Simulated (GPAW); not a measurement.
# Electronic dielectric constant of rutile TiO₂ from that of anatase: three density rules

## Problem

Anatase (I4₁/amd) and rutile (P4₂/mnm) are two crystalline forms of TiO₂ with different densities. An optical designer who knows the refractive index of one form may want to estimate that of the other from the densities alone.

The quantity concerned is the electronic dielectric constant ε, with the ions held still. In the transparent range well below the gap, it is the square of the refractive index n. The much larger static constant of rutile, which owes its size to a soft polar lattice mode, is a different matter.

The dielectric constants below are computed. The cells were measured by diffraction, and starting structures of one or more of the runs came from the Crystallography Open Database. Index 1 denotes anatase and index 2 rutile.

| quantity | symbol | value | unit | origin |
| --- | --- | --- | --- | --- |
| volume per formula unit, known form | V_1 | 34.06 | Å³ | from the cell |
| electronic dielectric constant there, mean of the principal values (RPA with local fields) | ε_1 | 6.066 | – | computed [1] |
| volume per formula unit, this form | V_2 | 31.18 | Å³ | from the cell |
| computed constant at the second volume, used only to infer the change of polarisability | ε_2 | 7.158 | – | computed [1] |
| origin of the two cells | cells | measured (diffraction); measured (diffraction) | – | structures |
| least direct gap at the first volume | E(g,1) | 2.37 | eV | computed [2] |
| least direct gap at the second volume | E(g,2) | 1.79 | eV | computed [2] |

[1] Computed: GPAW 26.7.0, DFT, LDA, plane-wave PAW (GPAW data sets), scalar-relativistic, linear-response TDDFT, optical limit.

[2] Computed: GPAW 26.7.0, DFT, LDA, plane-wave PAW (GPAW data sets), scalar-relativistic, bands on a dense mesh at fixed density.

(a) Derive the Lorentz-Lorenz and Drude rules from the polarisation of a medium of fixed dipoles.

(b) Show that these rules and that of Gladstone and Dale agree for small ε − 1, and find their order when ε is large.

(c) Predict ε of rutile from ε₁ and the two volumes.

(d) Let the polarisability vary as V^Λ, and find Λ from the two computed constants.

## The field that acts on a dipole

Assign to each formula unit, of volume V, one polarisability α. In Gaussian units,

P = (α/V) E_loc, E_loc = E + bP.

To find b, cut a sphere of radius a around one dipole. The matter outside leaves a surface charge of density P cos θ in magnitude on the sphere. An element a² dΩ contributes P cos²θ dΩ to the field at the centre along P, so that

bP = 2πP ∫₀^π cos²θ sin θ dθ = 2πP × 2/3 = 4πP/3.

Equal point dipoles p inside the sphere add p Σ(3z² − r²)/r⁵. This sum vanishes in a cubic arrangement, where x², y² and z² have equal sums at each distance. Two approximations enter here: the electrons are treated as point dipoles, and the surroundings as cubic. Both forms of TiO₂ are in fact tetragonal. If the local field is ignored altogether, b = 0.

Solving for P and using εE = E + 4πP gives

ε − 1 = 4π(α/V) / (1 − bα/V).

For b = 0 this is the Drude form,

V(ε − 1) = 4πα.

For b = 4π/3, write x = 4πα/(3V). Then ε − 1 = 3x/(1 − x) and ε + 2 = 3/(1 − x), which gives the Lorentz-Lorenz form,

(ε − 1)/(ε + 2) = x, or V(ε − 1)/(ε + 2) = 4πα/3.

If α is the same in both forms of the substance, each left-hand side is constant. The Gladstone-Dale rule, V(n − 1) = constant, is empirical.

## How strongly each rule responds to density

With density ρ ∝ 1/V, differentiation at constant α gives

Drude: dε/d ln ρ = ε − 1

Gladstone-Dale: dε/d ln ρ = 2n(n − 1) = (ε − 1) × 2n/(n + 1)

Lorentz-Lorenz: dε/d ln ρ = (ε − 1) × (ε + 2)/3

As ε approaches 1, both extra factors approach 1 and the rules agree to first order in ε − 1. For n > 1, 2n/(n + 1) exceeds 1. It stays below (n² + 2)/3, because

(n² + 2)(n + 1) − 6n = (n − 1)(n² + 2n − 2) > 0.

Gladstone-Dale therefore lies between the other two, and all three make ε rise with density.

## From anatase to rutile

The density ratio is

ρ₂/ρ₁ = V₁/V₂ = 34.06 Å³ / 31.18 Å³ = 1.092.

For Lorentz-Lorenz, the factor x is found for anatase, scaled by the density and inverted:

x₁ = (6.066 − 1)/(6.066 + 2) = 0.6281

x₂ = 0.6281 × 1.092 = 0.6859

ε_LL = (1 + 2 × 0.6859)/(1 − 0.6859) = 7.551

The Drude form gives

ε_D = 1 + (6.066 − 1) × 1.092 = 6.532.

Gladstone-Dale, with the square root kept unrounded, gives

ε_GD = [1 + (√6.066 − 1) × 1.092]² = 6.747.

## A polarisability that changes

Under the Lorentz-Lorenz relation, the two computed constants imply

α₁ = 3 × 34.06 Å³ × 0.6281/(4π) = 5.107 Å³

α₂ = [3 × 31.18 Å³/(4π)] × (7.158 − 1)/(7.158 + 2) = 5.005 Å³

If α ∝ V^Λ, then

Λ = ln(α₂/α₁)/ln(V₂/V₁) = ln(5.005/5.107)/ln(31.18/34.06) = 0.23.

Since x ∝ α/V ∝ V^(Λ−1), Λ = 0 is the fixed dipole and Λ = 1 would leave ε unchanged. The result depends on a small change in α: an error of 1 % in ε₂ alone would move Λ by about 0.04.

| quantity | estimate | reference | unit | estimate less reference |
| --- | --- | --- | --- | --- |
| Lorentz-Lorenz, against the calculation at the second volume | 7.551 | 7.158 (a) | – | +0.39 (+5.5 %) |
| Drude form, against the calculation at the second volume | 6.532 | 7.158 (a) | – | −0.63 (−8.7 %) |
| Gladstone-Dale, against the calculation at the second volume | 6.747 | 7.158 (a) | – | −0.41 (−5.7 %) |

(a) Full calculation, as in [1].

## What the misses say about TiO₂

The reference is a linear-response calculation in the LDA, not a measurement. The percentages flatter the rules, because most of ε₂ is already present in ε₁. The computed constant rises by 1.092 from anatase to rutile. Lorentz-Lorenz predicts a rise of 1.485, too large by about a third. Gladstone-Dale gives about six tenths of the computed rise, and the Drude form about four tenths. The rules get the direction right and bracket the size, but none gives the change accurately.

The value of Λ restates the Lorentz-Lorenz miss and does not explain it. Nor does it describe the squeezing of one crystal. In both forms titanium has six oxygen neighbours, at nearly the same mean distance; the octahedra are linked differently, and rutile packs them more densely. The full calculation also shows something that a rule with one density and one α cannot contain. In rutile the constant along the tetragonal axis exceeds that across it by about 1.4, more than the whole rise of the mean, whereas in anatase it is the smaller of the two.

The sign of the change in α depends on the local field assumed. With the full Lorentz field, α is 2 % smaller in rutile. With b = 0, it must be about 11 % larger. A fixed α with some b between 0 and 4π/3 would also reproduce the computed constant, so two values of ε cannot separate these readings.

The gaps offer a further clue. In Penn's picture, N electrons per formula unit respond as oscillators of mean energy E_P, so α = Ne²ħ²/(mE_P²). With b = 0,

ε − 1 = 4πNe²ħ²/(mVE_P²).

The 11 % increase then requires E_P to be about 5 % lower in rutile. Counting the 16 valence electrons of the formula unit (oxygen 2s and 2p), the formula gives an E_P of about 11 eV for anatase, so the drop is about 0.6 eV. The computed least direct gap is lower by 0.58 eV, from 2.37 eV to 1.79 eV. The band edge need not follow the mean, and E_P depends on which electrons are counted, so the agreement in size proves little. The lower gap is compatible with the reading in which rutile's electrons are somewhat easier to polarise and the Lorentz field of point dipoles is too strong for the spread-out electrons of this oxide, but it does not establish it.

LDA transition energies are too low, which by itself raises both computed constants. Much of this error is shared by prediction and reference, so the comparison tests the density rules better than it tests the absolute index of rutile. For a practical estimate from a measured anatase index, the Gladstone-Dale and Lorentz-Lorenz values serve as a lower and an upper guide, provided the real crystals follow the computed trend.

Wall times in the study that this comes from, which may hold more runs than are used here (GPAW, LDA, TiO2, 6 atoms, cutoff 450 eV), on shared hosts:

| run | k-mesh | local-field cutoff | hardware | wall time |
| --- | --- | --- | --- | --- |
| SCF | 8×8×8 | – | 1 thread of Arm Neoverse V2 | 82 s |
| states at fixed density | 12×12×12 | – | 1 thread of Arm Neoverse V2 | 5.2 min |
| dielectric function | 12×12×12 | 60 eV | 1 thread of Arm Neoverse V2 | 75 s |
| SCF | 5×5×8 | – | 1 thread of AMD EPYC 9R45 (Zen 5) | 19 s |
| states at fixed density | 8×8×10 | – | 1 thread of AMD EPYC 9R45 (Zen 5) | 58 s |
| dielectric function | 8×8×10 | 60 eV | 1 thread of AMD EPYC 9R45 (Zen 5) | 14 s |

Each time is that of one step. Some steps read the files of earlier runs, which need not all be listed here.
